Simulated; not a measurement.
**NbC (Fm-3m): coupling and resistivity by level of theory**

Aim: compare λ and ρ(T) of NbC (Fm-3m) across functionals, potentials and cells.

Program: an electronic-structure code. Level of theory: DFT PBE, scalar-relativistic, plane waves, PAW, in the first sound run; inputs show where later runs differ. Results are calculated unless marked as measured.

Experimental background.

For NbC (single crystal grown from Co flux), “Superconductivity and Fermi Surface Nesting in the Candidate Dirac Semimetal NbC” (2020, arxiv:2010.14259) gives, by specific heat, thermal relaxation: Sommerfeld coefficient γ (normal-state coefficient of the superconducting part, from s-wave fit) 3.01 mJ/(mol K²).

## (1) Starting point

The structure is cubic, space group Fm-3m (No. 225). The conventional cell has a = 4.469 Å, b = 4.469 Å, c = 4.469 Å, α = 90.00°, β = 90.00°, γ = 90.00°. Nb has 6 C at 2.23 Å nearest. Nearest to C lie 6 Nb at 2.23 Å. Farther neighbours are not listed.

## (2) Relaxing cell and atoms

The structure is brought to rest under this functional.

input.yaml

```yaml
crystal:
  lattice:
    - [0.0, 2.23455, 2.23455]
    - [2.23455, 0.0, 2.23455]
    - [2.23455, 2.23455, 0.0]
  atoms:
    - { symbol: Nb, position: [0.0, 0.0, 0.0] }
    - { symbol: C, position: [0.5, 0.5, 0.5] }
kpoints:
  mp_grid: { grid: [12, 12, 12] }
hamiltonian:
  xc: pbe
scf:
  occupations: { method: gaussian, width: 0.1 }
output:
  forces: true
  stress: true
  eigenvalues: true
relax:
  adjacent_minimum: "off"
  f_tol: 0.005
  max_steps: 80
  cell: { stress_tol: 0.05 }
```

Command:

```bash
> dft run input.yaml --threads 4 --pin off --max-ram 20480MiB --backend cpu --events-out ev --progress --plain --runs-dir out
```

Numbers of over 12 decimals in the logs are rounded to 6 here.

The program printed:

```text
[the first part of the log is left out]
  E_hartree    = 214.964873
  E_xc         = -224.984802
  E_vxc        = -274.410212  (∫ρ·V_xc dr)
  E_paw        = -3171.281231  (= ΣΔE_a)
  E_vpaw       = -112.404359  (= ΣTr[D̂ρ^β])
  E_aug_tail   = 0.000018  (compensation charges beyond the density's cutoff)
  E_ewald      = -1543.407513
  E_smearing   = -0.007062  (= −TS)
  E_closure    = -0.000000  (closes the sum)
  Σ components = -4804.310824   (vs F -4804.310824, Δ=0.00e0)
--- Forces (eV/Å), atoms counted from 1 ---
  atom   1  Nb    -0.00000000    -0.00000000    -0.00000000
  atom   2  C      0.00000000     0.00000000     0.00000000
  max |Σ_I F_I| component: 2.83e-30 eV/Å
--- Stress (GPa, compression-positive) ---
       -0.009704       0.000000      -0.000000
       -0.000000      -0.009704       0.000000
        0.000000      -0.000000      -0.009704
  P = ⅓ Tr σ = -0.0097 GPa (-0.097 kbar)
--- Band table (eV; the first three rows and the last of 72) ---
  k-point 0: bands = ["-37.1771", "-12.9058", "-12.9058", "-12.9058", "5.1931", "17.2830", "17.2830", "17.2830", "18.3533", "18.3533", "18.3533", "18.9193", "18.9193"]
  k-point 1: bands = ["-37.1703", "-12.9635", "-12.9112", "-12.9112", "5.3657", "16.5509", "16.8889", "16.8889", "17.7432", "17.7432", "18.7481", "20.2664", "20.2664"]
  k-point 2: bands = ["-37.1518", "-13.1184", "-12.9258", "-12.9258", "5.8562", "15.2827", "15.7655", "15.7655", "18.1076", "18.1076", "19.2185", "22.0168", "22.0168"]
  k-point 71: bands = ["-37.0408", "-13.4021", "-13.4021", "-13.1979", "7.3246", "13.9793", "14.2208", "14.2208", "20.0892", "20.0892", "21.7588", "23.6950", "23.8595"]
--- Relaxed structure (3 steps of the walk, 3 accepted, 1 SCFs on fresh bases) ---
  F+E_penalty+E_count = -4804.31082364 eV   max|allowed force component| = 2.005e-30 eV/Å   (the final SCF, on the basis selected at the relaxed cell)
  cell:  # Å, volume = 22.5608 Å³
    - [0, 2.242719, 2.242719]
    - [2.242719, 0, 2.242719]
    - [2.242719, 2.242719, 0]
  atoms:
    - { symbol: Nb, position: [0, 0, 0] }
    - { symbol: C, position: [0.5, 0.5, 0.5] }
```

Run time: 2.1 s. Hardware: 4 threads of Arm Neoverse V1, shared host; peak memory 0.31 GiB.

Step by step:

```
step  energy less that of the first step (eV)  largest force component (eV/Å)  pressure (GPa)  volume (Å³)
   1                                   0.0000                          0.0000            3.35        22.32
   2                                  -0.0014                          0.0000           -1.61        22.68
   3                                  -0.0022                          0.0000           -0.03        22.56
   4                                  -0.0025                          0.0000           -0.01        22.56
```

The log counts 1 steps on a newly chosen plane-wave basis, not all of them marked here; energy and pressure can jump at such steps.

```
conventional cell, symmetrised  before  after  change
                         a (Å)   4.469  4.485  +0.4 %
                         b (Å)   4.469  4.485  +0.4 %
                         c (Å)   4.469  4.485  +0.4 %
              volume (Å³/atom)   11.16  11.28  +1.1 %
```

Final coordinates:

```xyz
2
Lattice="0.0000 2.2427 2.2427 2.2427 0.0000 2.2427 2.2427 2.2427 0.0000" Properties=species:S:1:pos:R:3 pbc="T T T"
Nb    0.0000    0.0000    0.0000
C     2.2427    2.2427    2.2427
```

Numbers from this step:

```yaml
pressure: -0.009704 GPa
volume_per_atom: 11.28 Å³
metallic_on_mesh: yes
gap_on_the_k_mesh: 0 eV
```

The largest force is now zero by symmetry and the largest stress component 0.0097 GPa.

## (3) Relaxing tightly for phonons (LDA, PAW)

The cell is relaxed at this level, with tight thresholds.

This step: DFT LDA, scalar-relativistic, plane waves, PAW.

input.yaml

```yaml
crystal:
  lattice:
    - [0.0, 2.242718714, 2.242718714]
    - [2.242718714, 0.0, 2.242718714]
    - [2.242718714, 2.242718714, 0.0]
  atoms:
    - { symbol: Nb, position: [0.0, 0.0, 0.0] }
    - { symbol: C, position: [0.5, 0.5, 0.5] }
kpoints:
  mp_grid: { grid: [12, 12, 12] }
hamiltonian:
  xc: lda
scf:
  occupations: { method: methfessel_paxton, width: 0.2 }
output:
  forces: true
  stress: true
  eigenvalues: true
relax:
  adjacent_minimum: "off"
  f_tol: 0.001
  max_steps: 60
  cell: { stress_tol: 0.01 }
```

The program printed:

```text
[the first part of the log is left out]
  E_xc         = -224.436394
  E_vxc        = -274.946879  (∫ρ·V_xc dr)
  E_paw        = -3055.712754  (= ΣΔE_a)
  E_vpaw       = -116.919089  (= ΣTr[D̂ρ^β])
  E_aug_tail   = 0.000023  (compensation charges beyond the density's cutoff)
  E_ewald      = -1563.669230
  E_core_change = 0.488527  (= ΣΔE_core)
  E_smearing   = -0.005001  (= −TS)
  E_closure    = 0.000000  (closes the sum)
  Σ components = -4686.832868   (vs F -4686.832868, Δ=0.00e0)
[...]
--- Stress (GPa, compression-positive) ---
       -0.002028      -0.000000      -0.000000
       -0.000000      -0.002028      -0.000000
       -0.000000      -0.000000      -0.002028
  P = ⅓ Tr σ = -0.0020 GPa (-0.020 kbar)
--- Band table (eV; the first three rows and the last of 72) ---
[...]
--- Relaxed structure (6 steps of the walk, 6 accepted, 2 SCFs on fresh bases) ---
[...]
cell:  # Å, volume = 21.6951 Å³
    - [0, 2.213658, 2.213658]
    - [2.213658, 0, 2.213658]
    - [2.213658, 2.213658, 0]
  atoms:
    - { symbol: Nb, position: [0, 0, 0] }
    - { symbol: C, position: [0.5, 0.5, 0.5] }
```

It took 4.6 s on 4 threads; peak memory 0.31 GiB; 14 s of CPU time.

Step by step:

```
step  energy less that of the first step (eV)  largest force component (eV/Å)  pressure (GPa)  volume (Å³)
   1                                   0.0000                          0.0000          -12.01        22.56
   2                                  -0.0242                          0.0000            7.82        21.22
   3                                  -0.0348                          0.0000           -0.46        21.73
   4                                  -0.0349                          0.0000           -0.02        21.70
   5                                  -0.0349                          0.0000            0.00        21.70
   6                                  -0.0336                          0.0000           -0.08        21.70
   7                                  -0.0336                          0.0000            0.00        21.70
   8                                  -0.0336                          0.0000            0.00        21.70
```

The log counts 2 steps on a newly chosen plane-wave basis, not all of them marked here; energy and pressure can jump at such steps.

```
conventional cell, symmetrised  before  after  change
                         a (Å)   4.485  4.427  -1.3 %
                         b (Å)   4.485  4.427  -1.3 %
                         c (Å)   4.485  4.427  -1.3 %
              volume (Å³/atom)   11.28  10.85  -3.8 %
```

The relaxed structure:

```
Nb C
1.0
     0.00000    2.21366    2.21366
     2.21366    0.00000    2.21366
     2.21366    2.21366    0.00000
Nb C
1 1
Direct
  0.00000 0.00000 0.00000
  0.50000 0.50000 0.50000
```

Numbers from this step:

```yaml
pressure: -0.002028 GPa
volume_per_atom: 10.85 Å³
```

The largest force is now zero by symmetry and the largest stress component 0.0020 GPa, small enough for phonons.

(Part 1 of 4 ends here.)

[Logs are printed without paths, hosts, clocks, repeated set-up lines and the standing remarks that a program may print on its own settings, such as how far it seeks lower states.]

[Hosts, paths, dates, database ids (printed as entryN), source tags and the programs' standing remarks are cut or masked in the printed files.]
